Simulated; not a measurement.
# G0W0 on several functionals: Sr2TaGaO6 (I4/m), part 2 of 2

One-shot GW is not self-consistent; how far does the start matter for Sr2TaGaO6 (I4/m)?

G0W0 on several functionals, plane waves, PAW. Known limits of the many-body steps: not at the basis limit; no spin-orbit coupling.

So far. Step 2 (G0W0 on r2SCAN): The gap on the mesh goes from 4.57 eV to 5.94 eV, a correction of +1.38 eV. Between the two edge states, bare exchange in place of the xc potential would open the gap by 10.24 eV, and correlation takes back 8.86 eV.

In doubt: masses and optical values from hybrid runs of this build are listed as unsure (steps 3, 4), which bears on the screening that GW takes from such a start.

## (3) G0W0 on HSE06

The same correction from a different start measures what one shot leaves open.

This step: G0W0 on HSE06, plane waves, PAW; PAW set soft_1.

Input file input.yaml:

```yaml
crystal:
  lattice:
    - [-2.787695, 2.787695, 3.94745]
    - [2.787695, -2.787695, 3.94745]
    - [2.787695, 2.787695, -3.94745]
  atoms:
    - { symbol: Sr, position: [0.75, 0.25, 0.5] }
    - { symbol: Sr, position: [0.25, 0.75, 0.5] }
    - { symbol: Ta, position: [0.5, 0.5, 0.0] }
    - { symbol: Ga, position: [0.0, 0.0, 0.0] }
    - { symbol: O, position: [0.2499, 0.2499, 0.0] }
    - { symbol: O, position: [0.7501, 0.7501, 0.0] }
    - { symbol: O, position: [0.2327, 0.2671, 0.4998] }
    - { symbol: O, position: [0.2671, 0.7673, 0.0344] }
    - { symbol: O, position: [0.7673, 0.7329, 0.5002] }
    - { symbol: O, position: [0.7329, 0.2327, 0.9656] }
kpoints:
  mp_grid: { grid: [4, 4, 4] }
hamiltonian:
  xc: hse06
  pseudopotentials: { kind: paw, paw: { folder: soft_1 } }
scf:
  occupations: { method: fixed }
gw:
  n_empty_bands: 262
  ecut_chi: 96
  qp_bands: [v3, c3]
  qp_kpoints: band_edges
  screening: { model: contour_deformation }
```

Run with:

```sh
$ dft run input.yaml --threads 2 --pin off --max-ram 92160MiB --backend cuda --events-out ev --progress --plain --runs-dir out --devices 1 --max-vram 13GiB
```

Numbers of over 12 decimals in the logs are rounded to 6 here.

Output:

```text
GPUs: using 1 of 1 available (devices: 1).
[...]
davidson cushion auto → on  (no smearing: the cushion is to keep the highest requested band from converging to the state above it; pin scf.eigensolver.cushion to override)
[...]
GPU FFT provider: cuFFT
GPU libraries: cuBLAS 13.8.2, cuFFT 12.4.0, cuSOLVER 12.3.4
Crystal: 10 atoms, lattice volume = 122.706 Å³
Basis set: ecut = 420 eV, 2421 PW (Γ)
Bands: 51, of which v1, the nominal top of the filled ones, is band 41 counted from 1 (40 counted from 0)
Symmetry: 8 space group operations
[...]
k-points: 14 of 64
[...]
GPU buffer pool allocated for 64000 grid points (all kernels)
[...]
SCF iter   1: F=—  HF=-24222.694945 eV  |F-HF|=—  |Δ(HF+E_count)|=         —  Δρ=6.58e-2  dr2=3.71e0  ethr=1.00e-1  ⟨swp⟩=7.4  Hψ=2328  notcnv=0
[...]
SCF iter   6: F=-24222.010759 eV  HF=-24222.010840 eV  |F-HF|=8.17e-5  |Δ(HF+E_count)|=   7.11e-4  Δρ=6.15e-4  dr2=3.17e-4  ethr=3.86e-7  ⟨swp⟩=4.0  Hψ=3660  notcnv=0
SCF 1 stopped early in 6 iterations: F = -24222.010759 eV  dr2 = 3.17e-4
[...]
GPU FFT provider: cuFFT
GPU libraries: cuBLAS 13.8.2, cuFFT 12.4.0, cuSOLVER 12.3.4
[...]
GPU buffer pool allocated for 64000 grid points (all kernels)
[...]
Frozen-core exchange: fock
[...]
Internal energy: -24227.406684 eV  (E = F + TS)
E sigma→0 (E₀):  -24227.406684 eV
Fermi energy:    8.908751 eV
[...]
--- Band table (eV; the first three rows and the last of 14) ---
  k-point 0: bands = [... 37 lower, 8.3235, 8.8281, 8.9088, 8.9088, 14.5539, 14.5539, 14.5853, 15.8696, ... 1 higher]
  k-point 1: bands = [... 37 lower, 7.9960, 8.3329, 8.3456, 8.8799, 14.6508, 15.1737, 15.1902, 16.7745, ... 1 higher]
  k-point 2: bands = [... 37 lower, 7.3739, 7.9191, 7.9241, 8.8460, 14.7659, 15.4943, 15.8315, 16.2750, ... 1 higher]
  k-point 13: bands = [... 37 lower, 7.2878, 7.9586, 7.9586, 8.8189, 14.7804, 15.8407, 15.8407, 15.9663, ... 1 higher]
  guard bands above this table: 5 of the run's 51 bands. The solve was not asked for them (output.publish_guard_bands: true or output.eigenvalues: true publishes all)
[...]
0    39      8.8281   -26.0505     4.3066   -21.9217  0.7942     9.0056     9.0059  root
     0    40      8.9088   -26.1929     4.3193   -22.0651  0.7942     9.1000     9.1003  root
     0    41      8.9088   -26.1929     4.3193   -22.0651  0.7942     9.1000     9.1003  root
     0    42     14.5539   -12.6334    -4.1146   -17.5947  0.8374    15.4055    15.4007  root
     0    43     14.5539   -12.6334    -4.1146   -17.5947  0.8374    15.4055    15.4007  root
     0    44     14.5853   -12.6753    -4.1264   -17.6493  0.8370    15.4376    15.4328  root
     1    39      8.3329   -25.8192     4.3011   -21.6520  0.7940     8.4667     8.4669  root
     1    40      8.3456   -25.8513     4.3022   -21.6835  0.7940     8.4798     8.4800  root
[...]
13    41      8.8189   -26.0679     4.3062   -21.9375  0.7942     8.9944     8.9948  root
    13    42     14.7804   -12.9101    -4.3510   -18.0969  0.8341    15.6212    15.6162  root
    13    43     15.8407   -15.0299    -4.2551   -20.3207  0.8164    16.8854    16.8764  root
    13    44     15.8407   -15.0299    -4.2551   -20.3207  0.8164    16.8854    16.8764  root
[key lines of the parts left out:]
Free energy (F): -24227.406684 eV
```

Wall time 93 s (1 × NVIDIA H100 80GB HBM3 (shared by 6 runs) with 2 threads of AMD EPYC 7R13 (Zen 3), shared host); peak memory 2 GiB; 2 min of CPU time.

This step gave:

- bands summed: 303
- RPA ε∞ on this mesh (eigenvalues): 3.523, 3.523, 3.535
- plane waves in the screening matrix: 259
- q-points in the mesh: 64
- G0W0 gap on the mesh: 6.300 eV
- k of the valence top: 0, 0, 0
- k of the conduction bottom: 0, 0, 0
- starting gap on the mesh: 5.645 eV
- Z at the valence top: 0.7942
- Z at the conduction bottom: 0.8374
- least direct G0W0 gap on the computed points: 6.300 eV

Against the run with 4×4×4 mesh, 262 empty bands, screening to 96 eV, PAW set soft_1 files on r2SCAN, the gap moves by +0.36 eV, while the start moved by +1.08 eV.

## (4) G0W0 on PBE0

This step: G0W0 on PBE0, plane waves, PAW; PAW set soft_1.

input.yaml, as its differences from that of step 3:

```diff
@@ -19,3 +19,3 @@
 hamiltonian:
-  xc: hse06
+  xc: pbe0
   pseudopotentials: { kind: paw, paw: { folder: soft_1 } }
```

Output:

```text
GPUs: using 1 of 1 available (devices: 1).
[...]
GPU FFT provider: cuFFT
GPU libraries: cuBLAS 13.8.2, cuFFT 12.4.0, cuSOLVER 12.3.4
Crystal: 10 atoms, lattice volume = 122.706 Å³
Basis set: ecut = 420 eV, 2421 PW (Γ)
Bands: 51, of which v1, the nominal top of the filled ones, is band 41 counted from 1 (40 counted from 0)
Symmetry: 8 space group operations
[...]
k-points: 14 of 64
[...]
1    39      7.9353   -25.8333     4.1705   -22.0697  0.8046     8.3411     8.3423  root
     1    40      7.9482   -25.8639     4.1716   -22.0994  0.8046     8.3541     8.3554  root
[...]
13    41      8.4200   -26.0733     4.1783   -22.3481  0.8045     8.8717     8.8731  root
    13    42     15.1559   -12.8825    -4.2340   -17.6744  0.8431    15.7158    15.7139  root
    13    43     16.2335   -15.0133    -4.1271   -19.8953  0.8267    16.9925    16.9885  root
    13    44     16.2335   -15.0133    -4.1271   -19.8953  0.8267    16.9925    16.9885  root
[key lines of the parts left out:]
Free energy (F): -24225.242725 eV
Fermi energy:    8.514605 eV
```

It took 72 s on 1 × NVIDIA H100 80GB HBM3 (shared by 6 runs) with 2 threads; peak memory 2 GiB.

This step gave:

```yaml
bands_summed: 303
rpa_eps_infinity_on_this_mesh_eigenvalues: 3.360, 3.360, 3.370
plane_waves_in_the_screening_matrix: 259
g0w0_gap_on_the_mesh: 6.514 eV
k_of_the_valence_top: 0, 0, 0
k_of_the_conduction_bottom: 0, 0, 0
starting_gap_on_the_mesh: 6.413 eV
least_direct_g0w0_gap_on_the_computed_points: 6.514 eV
```

Against the run with 4×4×4 mesh, 262 empty bands, screening to 96 eV, PAW set soft_1 files on HSE06, the gap moves by +0.21 eV, while the start moved by +0.77 eV.

## (5) The starts together

All on the 4×4×4 mesh with 262 empty bands and screening to 96 eV. Times are wall times on 1 × NVIDIA H100 80GB HBM3 (shared by 6 runs) with 2 threads of AMD EPYC 7R13 (Zen 3), shared host, good to a factor of about two.

| start | starting gap (eV) | shift (eV) | G0W0 gap (eV) | RPA ε∞ (harmonic mean) | Z (valence, conduction) | time |
| --- | --- | --- | --- | --- | --- | --- |
| r2SCAN | 4.57 | +1.38 | 5.94 | 3.91 | 0.77, 0.82 | 27 s |
| HSE06 | 5.65 | +0.66 | 6.30 | 3.53 | 0.79, 0.84 | 93 s |
| PBE0 | 6.41 | +0.10 | 6.51 | 3.36 | 0.80, 0.85 | 72 s |

How the two edges are built up, in eV (the quasiparticle level is the starting level plus Σx plus Σc less Vxc):

| run | edge | start | Σx | Σc | Vxc | Z | QP |
| --- | --- | --- | --- | --- | --- | --- | --- |
| r2SCAN | valence top | 9.65 | -26.21 | 4.58 | -21.38 | 0.77 | 9.41 |
| r2SCAN | conduction bottom | 14.22 | -13.23 | -4.28 | -18.64 | 0.82 | 15.36 |
| HSE06 | valence top | 8.91 | -26.19 | 4.32 | -22.07 | 0.79 | 9.10 |
| HSE06 | conduction bottom | 14.55 | -12.63 | -4.11 | -17.59 | 0.84 | 15.40 |
| PBE0 | valence top | 8.51 | -26.20 | 4.19 | -22.47 | 0.80 | 8.98 |
| PBE0 | conduction bottom | 14.93 | -12.60 | -4.01 | -17.17 | 0.85 | 15.49 |

For a hybrid start, Vxc holds its share of exact exchange.

## (6) What came out

- G0W0@r2SCAN: 5.94 eV (start 4.57 eV)
- G0W0@HSE06: 6.30 eV (start 5.65 eV)
- G0W0@PBE0: 6.51 eV (start 6.41 eV)
- known limits: not at the basis limit; no spin-orbit coupling

In words: The starting gaps span 1.84 eV and the G0W0 gaps 0.57 eV. Between r2SCAN and PBE0, 0.57 eV of the 1.84 eV survives, 31 %. PBE0 screens less than r2SCAN (ε∞ 3.36 against 3.91). Of the 0.57 eV by which its G0W0 gap is higher, the correlation part gives +0.66 eV, and exchange with the one-particle terms, which follow the orbitals, −0.09 eV. The smallest correction, +0.10 eV, is on PBE0, the start nearest to reproducing itself. Bands and cutoff are finite, so the gap is not at the basis limit. The miss can reach some tenths of an eV and take either sign; the mesh is an error of its own. The many-body steps are scalar-relativistic: spin-orbit coupling is not in them.

[Paths, hosts, dates, memory and timing lines, banners, echoed tables and standing remarks are left out of the program output.]

[Logs are printed without paths, hosts, clocks, repeated set-up lines and the standing remarks that a program may print on its own settings, such as how far it seeks lower states.]

[Runs of the session that timed out or met a known fault of the program may be left out.]

[Cells called generated may have been cut or substituted from an entry of the Crystallography Open Database or the Materials Project.]

[Hosts, paths, dates, database ids (printed as entryN), source tags and the programs' standing remarks are cut or masked in the printed files.]
